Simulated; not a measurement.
# EuMgAg: which magnetic order is lowest

Does EuMgAg prefer parallel or opposed moments?

Method: PBEsol with U = 6 eV on Eu f; plane-wave spin-polarised DFT, collinear, default PAW files, self-consistent single point.

This is a report of a sequence of runs, with most program output left out.

In doubt: couplings from runs with rigid moments are approximate, which bears on exchange couplings and what follows from them.

## (1) The structure

It takes space group Pnma (No. 62, orthorhombic). The conventional cell has a = 7.656 Å, b = 4.650 Å, c = 8.807 Å, α = 90.00°, β = 90.00°, γ = 90.00°. Eu has 5 Ag at 3.22 to 3.33 Å and 5 Mg at 3.46 to 3.58 Å nearest. Mg has 4 Ag at 2.85 to 2.97 Å and 2 Mg at 3.30 Å and 5 Eu at 3.46 to 3.58 Å nearest. Nearest to Ag lie 4 Mg at 2.85 to 2.97 Å and 5 Eu at 3.22 to 3.33 Å. Farther neighbours are not listed.

## (2) Order 1, typed as ferro ++++

A self-consistent run from these starting moments shows which magnetic state they lead to.

All moments start parallel, the simplest order.

input.yaml

```yaml
crystal:
  lattice:
    - [7.65597079, 0.0, 0.0]
    - [0.0, 4.64988515, 0.0]
    - [0.0, 0.0, 8.80720432]
  atoms:
    - { symbol: Eu, position: [0.53372991, 0.25, 0.82271865], spin: 7.0 }
    - { symbol: Eu, position: [0.46627009, 0.75, 0.17728135], spin: 7.0 }
    - { symbol: Eu, position: [0.96627009, 0.75, 0.32271865], spin: 7.0 }
    - { symbol: Eu, position: [0.03372991, 0.25, 0.67728135], spin: 7.0 }
    - { symbol: Mg, position: [0.63658678, 0.25, 0.44022192] }
    - { symbol: Mg, position: [0.36341322, 0.75, 0.55977808] }
    - { symbol: Mg, position: [0.86341322, 0.75, 0.94022192] }
    - { symbol: Mg, position: [0.13658678, 0.25, 0.05977808] }
    - { symbol: Ag, position: [0.77120686, 0.25, 0.1242998] }
    - { symbol: Ag, position: [0.22879314, 0.75, 0.8757002] }
    - { symbol: Ag, position: [0.72879314, 0.75, 0.6242998] }
    - { symbol: Ag, position: [0.27120686, 0.25, 0.3757002] }
magnetization:
  spin_polarized: true
kpoints:
  mp_grid: { grid: [6, 8, 4] }
hamiltonian:
  xc: pbesol
  hubbard:
    sites: [{ species: Eu, l: f, u_eff: 6.0 }]
    projectors: ortho-atomic
scf:
  occupations: { method: fermi_dirac, width: 0.15 }
checkpoint:
  write: ground.run
  compress: false
  write_wavefunctions: false
  write_every: 100000
```

Run with:

```console
> dft run input.yaml --threads 4 --pin off --max-ram 16384MiB --backend cpu --events-out ev --progress --plain --runs-dir out
```

The job ended after 6.3 min (4 threads of Arm Neoverse V1, shared host; peak memory 3.8 GiB; 24 min of CPU time).

Site moment by atom:

| atom | site moment (μB) |
| --- | --- |
| Eu1 | 6.96 |
| Eu2 | 6.96 |
| Eu3 | 6.96 |
| Eu4 | 6.96 |
| Mg5 | 0.01 |
| Mg6 | 0.01 |
| Mg7 | 0.01 |
| Mg8 | 0.01 |
| Ag9 | 0.01 |
| Ag10 | 0.01 |
| Ag11 | 0.01 |
| Ag12 | 0.01 |

The run ends ferromagnetic, with moments up to 6.96 μB.

## (3) Order 2, typed as antiferro +−−+

Now an order with opposed moments, at the same cutoff and smearing.

input.yaml: that of step 2 with these lines changed.

```diff
@@ -7,4 +7,4 @@
     - { symbol: Eu, position: [0.53372991, 0.25, 0.82271865], spin: 7.0 }
-    - { symbol: Eu, position: [0.46627009, 0.75, 0.17728135], spin: 7.0 }
-    - { symbol: Eu, position: [0.96627009, 0.75, 0.32271865], spin: 7.0 }
+    - { symbol: Eu, position: [0.46627009, 0.75, 0.17728135], spin: -7.0 }
+    - { symbol: Eu, position: [0.96627009, 0.75, 0.32271865], spin: -7.0 }
     - { symbol: Eu, position: [0.03372991, 0.25, 0.67728135], spin: 7.0 }
@@ -34 +34,6 @@
   write_every: 100000
+output:
+  write_density: true
+  write_potential: true
+  elf: true
+  volumetric_format: npy
```

Wall time 11 min (4 threads); peak memory 4.2 GiB; 43 min of CPU time.

Site moment by atom:

| atom | site moment (μB) |
| --- | --- |
| Eu1 | 6.95 |
| Eu2 | -6.95 |
| Eu3 | -6.95 |
| Eu4 | 6.95 |
| Mg5 | 0.00 |
| Mg6 | 0.00 |
| Mg7 | 0.00 |
| Mg8 | 0.00 |
| Ag9 | 0.00 |
| Ag10 | 0.00 |
| Ag11 | 0.00 |
| Ag12 | 0.00 |

The run ends antiferromagnetic, with moments up to 6.95 μB, 2.23 meV an atom above the first run in free energy.

Spin density in the ac plane at fractional y = 0.250, with atoms of Eu and Mg and Ag within 0.2 Å of it.

Values in units of 1e0 e/Å³, 13 rows by 16 columns, each cell a mean:
```
0.0 0.0 0.0 0.0 0.0 0.0 0.0 0.0 0.1 0.1 0.0 0.0 0.0 0.0 0.0 0.0
0.0 0.0 0.0 0.0 0.0 0.0 0.1 1.1 5.3 3.0 0.3 0.0 0.0 0.0 0.0 0.0
0.2 0.1 0.0 0.0 0.0 0.0 0.1 2.0 9.6 5.4 0.4 0.0 0.0 0.0 0.0 0.1
6.9 4.0 0.3 0.0 0.0 0.0 0.0 0.1 0.5 0.3 0.1 0.0 0.0 0.0 0.1 1.3
8.3 4.7 0.3 0.0 0.0 0.0 0.0 0.0 0.0 0.0 0.0 0.0 0.0 0.0 0.1 1.5
0.3 0.2 0.0 0.0 0.0 0.0 0.0 0.0 0.0 0.0 0.0 0.0 0.0 0.0 0.0 0.1
0.0 0.0 0.0 0.0 0.0 0.0 0.0 0.0 0.0 0.0 0.0 0.0 0.0 0.0 0.0 0.0
0.0 0.0 0.0 0.0 0.0 0.0 0.0 0.0 0.0 0.0 0.0 0.0 0.0 0.0 0.0 0.0
0.0 0.0 0.0 0.0 0.0 0.0 0.0 0.0 0.0 0.0 0.0 0.0 0.0 0.0 0.0 0.0
0.0 0.0 0.0 0.0 0.0 0.0 0.0 0.0 0.0 0.0 0.0 0.0 0.0 0.0 0.0 0.0
0.0 0.0 0.0 0.0 0.0 0.0 0.0 0.0 0.0 0.0 0.0 0.0 0.0 0.0 0.0 0.0
0.0 0.0 0.0 0.0 0.0 0.0 0.0 0.0 0.0 0.0 0.0 0.0 0.0 0.0 0.0 0.0
0.0 0.0 0.0 0.0 0.0 0.0 0.0 0.0 0.0 0.0 0.0 0.0 0.0 0.0 0.0 0.0
```
Columns run along a (7.7 Å), rows up along c (8.8 Å). Atoms in or near the plane, at fractional coordinates: Eu at (0.53, 0.82), Eu at (0.03, 0.68), Mg at (0.64, 0.44), Mg at (0.14, 0.06), Ag at (0.77, 0.12), Ag at (0.27, 0.38).

Valence density in the ac plane at fractional y = 0.250, with atoms of Eu and Mg and Ag within 0.2 Å of it. It is the smooth field of the valence electrons, not physical close to the nuclei.

Values in e/Å³, 13 rows by 16 columns, each cell a mean:
```
 0  0  0  0  0  0  0  0  1  0  0  0  0  0  0  0
 0  0  0  0  0  0  0  3  7  5  1  0  0  0  0  0
 1  1  0  0  0  0  1  4 10  7  2  0  0  0  0  0
 8  6  1  0  0  0  0  1  2  1  0  0  0  0  0  3
 9  6  1  0  0  0  0  0  0  0  0  0  0  0  1  3
 1  1  0  0  0  0  0  0  0  0  0  0  0  0  0  1
 0  0  0  1  1  1  0  0  0  3  9  2  0  0  0  0
 0  0  1  6 13  7  1  0  0  6 16  3  0  0  0  0
 0  0  1  6 12  6  1  0  0  0  0  0  0  0  0  0
 0  0  0  1  1  1  0  0  0  0  0  0  0  0  0  0
 0  0  0  0  0  0  0  0  0  0  1  4  8  4  1  0
 0  4 11  2  0  0  0  0  0  0  1  7 16  8  1  0
 0  5 14  3  0  0  0  0  0  0  0  1  2  1  0  0
```
Columns run along a (7.7 Å), rows up along c (8.8 Å). Atoms in or near the plane, at fractional coordinates: Eu at (0.53, 0.82), Eu at (0.03, 0.68), Mg at (0.64, 0.44), Mg at (0.14, 0.06), Ag at (0.77, 0.12), Ag at (0.27, 0.38).

ELF in the ac plane at fractional y = 0.250, with atoms of Eu and Mg and Ag within 0.2 Å of it. It is the smooth field of the valence electrons, not physical close to the nuclei.

Values, 13 rows by 16 columns, each cell a mean:
```
0.24 0.13 0.15 0.20 0.39 0.28 0.12 0.26 0.40 0.33 0.17 0.18 0.26 0.31 0.36 0.38
0.14 0.16 0.25 0.36 0.31 0.12 0.32 0.72 0.57 0.67 0.57 0.14 0.14 0.24 0.21 0.15
0.48 0.41 0.19 0.11 0.14 0.08 0.41 0.73 0.35 0.58 0.66 0.17 0.07 0.09 0.11 0.33
0.49 0.64 0.61 0.15 0.07 0.07 0.15 0.46 0.61 0.54 0.28 0.10 0.11 0.07 0.38 0.74
0.42 0.61 0.63 0.16 0.11 0.20 0.16 0.12 0.12 0.14 0.20 0.30 0.27 0.10 0.38 0.73
0.54 0.47 0.22 0.15 0.25 0.32 0.35 0.35 0.26 0.16 0.17 0.28 0.41 0.24 0.13 0.37
0.12 0.16 0.21 0.28 0.32 0.28 0.29 0.36 0.13 0.28 0.33 0.23 0.18 0.42 0.23 0.11
0.27 0.27 0.30 0.54 0.70 0.56 0.31 0.31 0.12 0.34 0.33 0.29 0.14 0.44 0.35 0.25
0.29 0.29 0.28 0.52 0.68 0.54 0.30 0.30 0.28 0.17 0.18 0.22 0.39 0.42 0.31 0.25
0.35 0.41 0.35 0.30 0.31 0.27 0.24 0.27 0.36 0.44 0.39 0.32 0.29 0.26 0.25 0.27
0.33 0.23 0.22 0.29 0.40 0.38 0.30 0.25 0.30 0.30 0.27 0.46 0.60 0.48 0.27 0.29
0.13 0.29 0.33 0.24 0.17 0.45 0.35 0.25 0.28 0.27 0.30 0.57 0.76 0.60 0.32 0.32
0.11 0.33 0.34 0.28 0.15 0.43 0.29 0.14 0.14 0.19 0.24 0.33 0.38 0.32 0.28 0.36
```
Columns run along a (7.7 Å), rows up along c (8.8 Å). Atoms in or near the plane, at fractional coordinates: Eu at (0.53, 0.82), Eu at (0.03, 0.68), Mg at (0.64, 0.44), Mg at (0.14, 0.06), Ag at (0.77, 0.12), Ag at (0.27, 0.38).

## (4) Order 3, typed as antiferro ++−−

The density is converged from the given moments; the state reached depends on that start.

input.yaml, the sections that differ from step 3:

```yaml
crystal:
  lattice:
    - [7.65597079, 0.0, 0.0]
    - [0.0, 4.64988515, 0.0]
    - [0.0, 0.0, 8.80720432]
  atoms:
    - { symbol: Eu, position: [0.53372991, 0.25, 0.82271865], spin: 7.0 }
    - { symbol: Eu, position: [0.46627009, 0.75, 0.17728135], spin: 7.0 }
    - { symbol: Eu, position: [0.96627009, 0.75, 0.32271865], spin: -7.0 }
    - { symbol: Eu, position: [0.03372991, 0.25, 0.67728135], spin: -7.0 }
    - { symbol: Mg, position: [0.63658678, 0.25, 0.44022192] }
    - { symbol: Mg, position: [0.36341322, 0.75, 0.55977808] }
    - { symbol: Mg, position: [0.86341322, 0.75, 0.94022192] }
    - { symbol: Mg, position: [0.13658678, 0.25, 0.05977808] }
    - { symbol: Ag, position: [0.77120686, 0.25, 0.1242998] }
    - { symbol: Ag, position: [0.22879314, 0.75, 0.8757002] }
    - { symbol: Ag, position: [0.72879314, 0.75, 0.6242998] }
    - { symbol: Ag, position: [0.27120686, 0.25, 0.3757002] }
# magnetization, kpoints, hamiltonian, scf, checkpoint: as in step 3
# output: removed
```

Run time: 7.5 min. Hardware: 4 threads; peak memory 4.2 GiB; 30 min of CPU time.

Site moment by atom:

| atom | site moment (μB) |
| --- | --- |
| Eu1 | 6.95 |
| Eu2 | 6.95 |
| Eu3 | -6.95 |
| Eu4 | -6.95 |
| Mg5 | 0.00 |
| Mg6 | 0.00 |
| Mg7 | 0.00 |
| Mg8 | 0.00 |
| Ag9 | 0.00 |
| Ag10 | 0.00 |
| Ag11 | 0.00 |
| Ag12 | 0.00 |

The run ends antiferromagnetic, with moments up to 6.95 μB, 0.813 meV an atom above the first run in free energy.

## (5) Order 4, typed as antiferro q=(1/2,0,0) +−+−+−−+

Wavevectors q are in fractions of the reciprocal vectors of the first cell as typed.

This order needs a doubled cell of 24 atoms.

input.yaml

```yaml
crystal:
  lattice:
    - [15.31194158, 0.0, 0.0]
    - [0.0, 4.64988515, 0.0]
    - [0.0, 0.0, 8.80720432]
  atoms:
    - { symbol: Eu, position: [0.266864955, 0.25, 0.82271865], spin: 7.0 }
    - { symbol: Eu, position: [0.766864955, 0.25, 0.82271865], spin: -7.0 }
    - { symbol: Eu, position: [0.233135045, 0.75, 0.17728135], spin: 7.0 }
    - { symbol: Eu, position: [0.733135045, 0.75, 0.17728135], spin: -7.0 }
    - { symbol: Eu, position: [0.483135045, 0.75, 0.32271865], spin: 7.0 }
    - { symbol: Eu, position: [0.983135045, 0.75, 0.32271865], spin: -7.0 }
    - { symbol: Eu, position: [0.016864955, 0.25, 0.67728135], spin: -7.0 }
    - { symbol: Eu, position: [0.516864955, 0.25, 0.67728135], spin: 7.0 }
    - { symbol: Mg, position: [0.31829339, 0.25, 0.44022192] }
    - { symbol: Mg, position: [0.81829339, 0.25, 0.44022192] }
    - { symbol: Mg, position: [0.18170661, 0.75, 0.55977808] }
    - { symbol: Mg, position: [0.68170661, 0.75, 0.55977808] }
    - { symbol: Mg, position: [0.43170661, 0.75, 0.94022192] }
    - { symbol: Mg, position: [0.93170661, 0.75, 0.94022192] }
    - { symbol: Mg, position: [0.06829339, 0.25, 0.05977808] }
    - { symbol: Mg, position: [0.56829339, 0.25, 0.05977808] }
    - { symbol: Ag, position: [0.38560343, 0.25, 0.1242998] }
    - { symbol: Ag, position: [0.88560343, 0.25, 0.1242998] }
    - { symbol: Ag, position: [0.11439657, 0.75, 0.8757002] }
    - { symbol: Ag, position: [0.61439657, 0.75, 0.8757002] }
    - { symbol: Ag, position: [0.36439657, 0.75, 0.6242998] }
    - { symbol: Ag, position: [0.86439657, 0.75, 0.6242998] }
    - { symbol: Ag, position: [0.13560343, 0.25, 0.3757002] }
    - { symbol: Ag, position: [0.63560343, 0.25, 0.3757002] }
magnetization:
  spin_polarized: true
kpoints:
  mp_grid: { grid: [3, 8, 4] }
hamiltonian:
  xc: pbesol
  hubbard:
    sites: [{ species: Eu, l: f, u_eff: 6.0 }]
    projectors: ortho-atomic
scf:
  occupations: { method: fermi_dirac, width: 0.15 }
checkpoint:
  write: ground.run
  compress: false
  write_wavefunctions: false
  write_every: 100000
```

Run time: 12 min. Hardware: 4 threads; peak memory 9.1 GiB.

Residual by cycle:

cycle, log10 residual and a bar from the least value:
```
        1        2.3 ##############################
        2        1.4 #########################
        3        0.6 ####################
        4        0.2 ##################
        5       -0.6 #############
        6       -1.5 #######
        7       -1.6 #######
        8       -2.7
```

The run was cut off at its time limit.

After 8 cycles the residual stands at 0.0021.

## (6) Order 5, typed as antiferro q=(1/2,0,0) +−−++−+−

The cell is doubled to 24 atoms to hold this order.

input.yaml: that of step 5 with these lines changed.

```diff
@@ -8,8 +8,8 @@
     - { symbol: Eu, position: [0.766864955, 0.25, 0.82271865], spin: -7.0 }
-    - { symbol: Eu, position: [0.233135045, 0.75, 0.17728135], spin: 7.0 }
-    - { symbol: Eu, position: [0.733135045, 0.75, 0.17728135], spin: -7.0 }
+    - { symbol: Eu, position: [0.233135045, 0.75, 0.17728135], spin: -7.0 }
+    - { symbol: Eu, position: [0.733135045, 0.75, 0.17728135], spin: 7.0 }
     - { symbol: Eu, position: [0.483135045, 0.75, 0.32271865], spin: 7.0 }
     - { symbol: Eu, position: [0.983135045, 0.75, 0.32271865], spin: -7.0 }
-    - { symbol: Eu, position: [0.016864955, 0.25, 0.67728135], spin: -7.0 }
-    - { symbol: Eu, position: [0.516864955, 0.25, 0.67728135], spin: 7.0 }
+    - { symbol: Eu, position: [0.016864955, 0.25, 0.67728135], spin: 7.0 }
+    - { symbol: Eu, position: [0.516864955, 0.25, 0.67728135], spin: -7.0 }
     - { symbol: Mg, position: [0.31829339, 0.25, 0.44022192] }
```

Elapsed: 12 min, on 4 threads; peak memory 9.1 GiB.

Residual by cycle:

cycle, log10 residual and a bar from the least value:
```
        1        2.3 ##############################
        2        1.3 #########################
        3        0.7 #####################
        4        0.1 ##################
        5       -0.6 ##############
        6       -1.6 ########
        7       -2.1 ######
        8       -3.1
```

The run was cut off at its time limit.

After 8 cycles the residual stands at 7.9e-4.

## (7) Ranking

Lowest of the starts tried; no proof of the ground state. Ranking, by row:

| typed order | final state | order kept | energy over the lowest (meV an atom) | energy (meV a magnetic atom) | largest moment (μB) | net moment (μB a cell) | atoms |
| --- | --- | --- | --- | --- | --- | --- | --- |
| ferro ++++ | ferromagnetic | yes | 0 | 0 | 6.962 | 29.21 | 12 |
| antiferro ++-- | antiferromagnetic | yes | 0.813 | 2.438 | 6.954 | 0 | 12 |
| antiferro +--+ | antiferromagnetic | yes | 2.228 | 6.683 | 6.946 | 0 | 12 |

## (8) Check by the couplings

Couplings from a run on the lowest state (rigid moments), the nearest shells, then any above a tenth of the largest J:

| pair | distance (Å) | mean J (meV) | range within the shell (meV) |
| --- | --- | --- | --- |
| Eu–Eu | 3.93 | 1.60 | 0 |
| Eu–Eu | 4.04 | 0.541 | 0 |
| Eu–Eu | 4.65 | -0.289 | 0 |
| Eu–Eu | 5.98 | 0.0631 | 0 |
| Eu–Eu | 6.16 | 0.0788 | 0 |
| Eu–Eu | 6.61 | 0.0516 | 0 |
| Eu–Eu | 7.66 | 0.0554 | 0.014 |
| Eu–Eu | 8.13 | -0.0323 | 0 |

With E = −Σ J e·e over ordered pairs, summed pair by pair out to 11.67 Å, the orders cost (meV a magnetic atom):

| typed order | self-consistent | from the couplings |
| --- | --- | --- |
| ferro ++++ | 0.0 | 0.0 |
| antiferro ++-- | 2.4 | 2.7 |
| antiferro +--+ | 6.7 | 8.0 |

## (9) What came out

- lowest state found: ferromagnetic (typed ferro ++++)
- largest site moment in that state: 6.96 μB
- net moment a cell in that state: 29.2 μB
- next state: antiferromagnetic, 2.44 meV a magnetic atom higher

**Reading.** Of the runs that finished, the ferromagnetic state from the start «ferro ++++» lies lowest, with moments up to 6.96 μB, 2.4 meV a magnetic atom below the next, an antiferromagnetic state. The moments on Eu change by no more than 1 % between the orders, so they keep their size. The couplings rank the orders as the self-consistent runs do; the largest miss is 1.34 meV, on an order at 6.68 meV. Not in the ranking, since the run did not finish: «antiferro q=(1/2,0,0) +−+−+−−+» and «antiferro q=(1/2,0,0) +−−++−+−». These are free energies at a smearing of 0.15 eV; extrapolated to zero width the step to the next state is 3.31 meV a magnetic atom.

What this leaves open: Only free energies at a smearing of 0.15 eV are compared; with states at the Fermi level the differences shift at zero width. Only 3 distinct end states were reached, which is no proof of the ground state: further patterns and wavevectors are not in the ranking. The cell is a computed entry of a database, at its computed volume; whether it is the phase that this substance takes at low temperature was not checked, so the results belong to this structure alone. The 4f shell is half filled, so it carries no orbital moment to first order.

[Logs and program files are shortened in this print: banners, set-up blocks, solver, clock and traceback lines can be left out without a mark of their own.]

[Logs are printed without paths, hosts, clocks, repeated set-up lines and the standing remarks that a program may print on its own settings, such as how far it seeks lower states.]

[Hosts, paths, dates, database ids (printed as entryN), source tags and the programs' standing remarks are cut or masked in the printed files.]

[Where a cell is said to come from a database of computed structures, the database is the Materials Project.]
